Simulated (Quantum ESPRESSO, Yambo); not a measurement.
KBr (Fm-3m), treated twice.

Symmetry: Fm-3m, No. 225, cubic system. Conventional cell: a = 6.600 Å, b = 6.600 Å, c = 6.600 Å, α = 90.00°, β = 90.00°, γ = 90.00°. Nearest to K lie 6 Br at 3.30 Å. Nearest to Br lie 6 K at 3.30 Å. Farther neighbours and most contacts between anions are not listed.

```xyz
2
Lattice="0.0000 3.3000 3.3000 3.3000 0.0000 3.3000 3.3000 3.3000 0.0000" Properties=species:S:1:pos:R:3 pbc="T T T"
K     0.0000    0.0000    0.0000
Br    3.3000    3.3000    3.3000
```

The cell and positions come from the Crystallography Open Database and are kept as given unless a step says otherwise.

The first (Yambo, G0W0 on PBE, norm-conserving files, 4×4×4 mesh, 119 bands, screening to 149.7 eV, Godby-Needs plasmon pole) moved the gap on the mesh from 4.44 eV to 7.66 eV.

What gap does the second give (Yambo, evGW0 on PBE, norm-conserving files, 4×4×4 mesh, 119 bands, screening to 149.7 eV, Godby-Needs plasmon pole, carried to self-consistency)?

7.93 eV, that is +0.27 eV from the first. Updating the levels in G widens the gap a little.

The many-body steps are scalar-relativistic: spin-orbit coupling is not in them.

Measured cost of this study's runs, whether or not they are used above (PBE, KBr, 2 atoms, cutoff 76 Ry), all on 4 MPI ranks of Arm Neoverse V1, shared host:

| program | run | k-mesh | bands | wall time |
| --- | --- | --- | --- | --- |
| Quantum ESPRESSO's pw.x | SCF | 6×6×6 | – | 10 s |
| Quantum ESPRESSO's pw.x | states at fixed density | 4×4×4 | 119 | 12 s |

Each time is that of one step. Some steps read the files of earlier runs, which need not all be listed here.

[Paths, hosts, dates, memory and timing lines, banners, echoed tables and standing remarks are left out of the program output.]

[Logs are printed without paths, hosts, clocks, repeated set-up lines and the standing remarks that a program may print on its own settings, such as how far it seeks lower states.]

[Runs of the session that timed out or met a known fault of the program may be left out.]

[Hosts, paths, dates, database ids (printed as entryN), source tags and the programs' standing remarks are cut or masked in the printed files.]

[This study's Quantum ESPRESSO runs used version 7.5.]
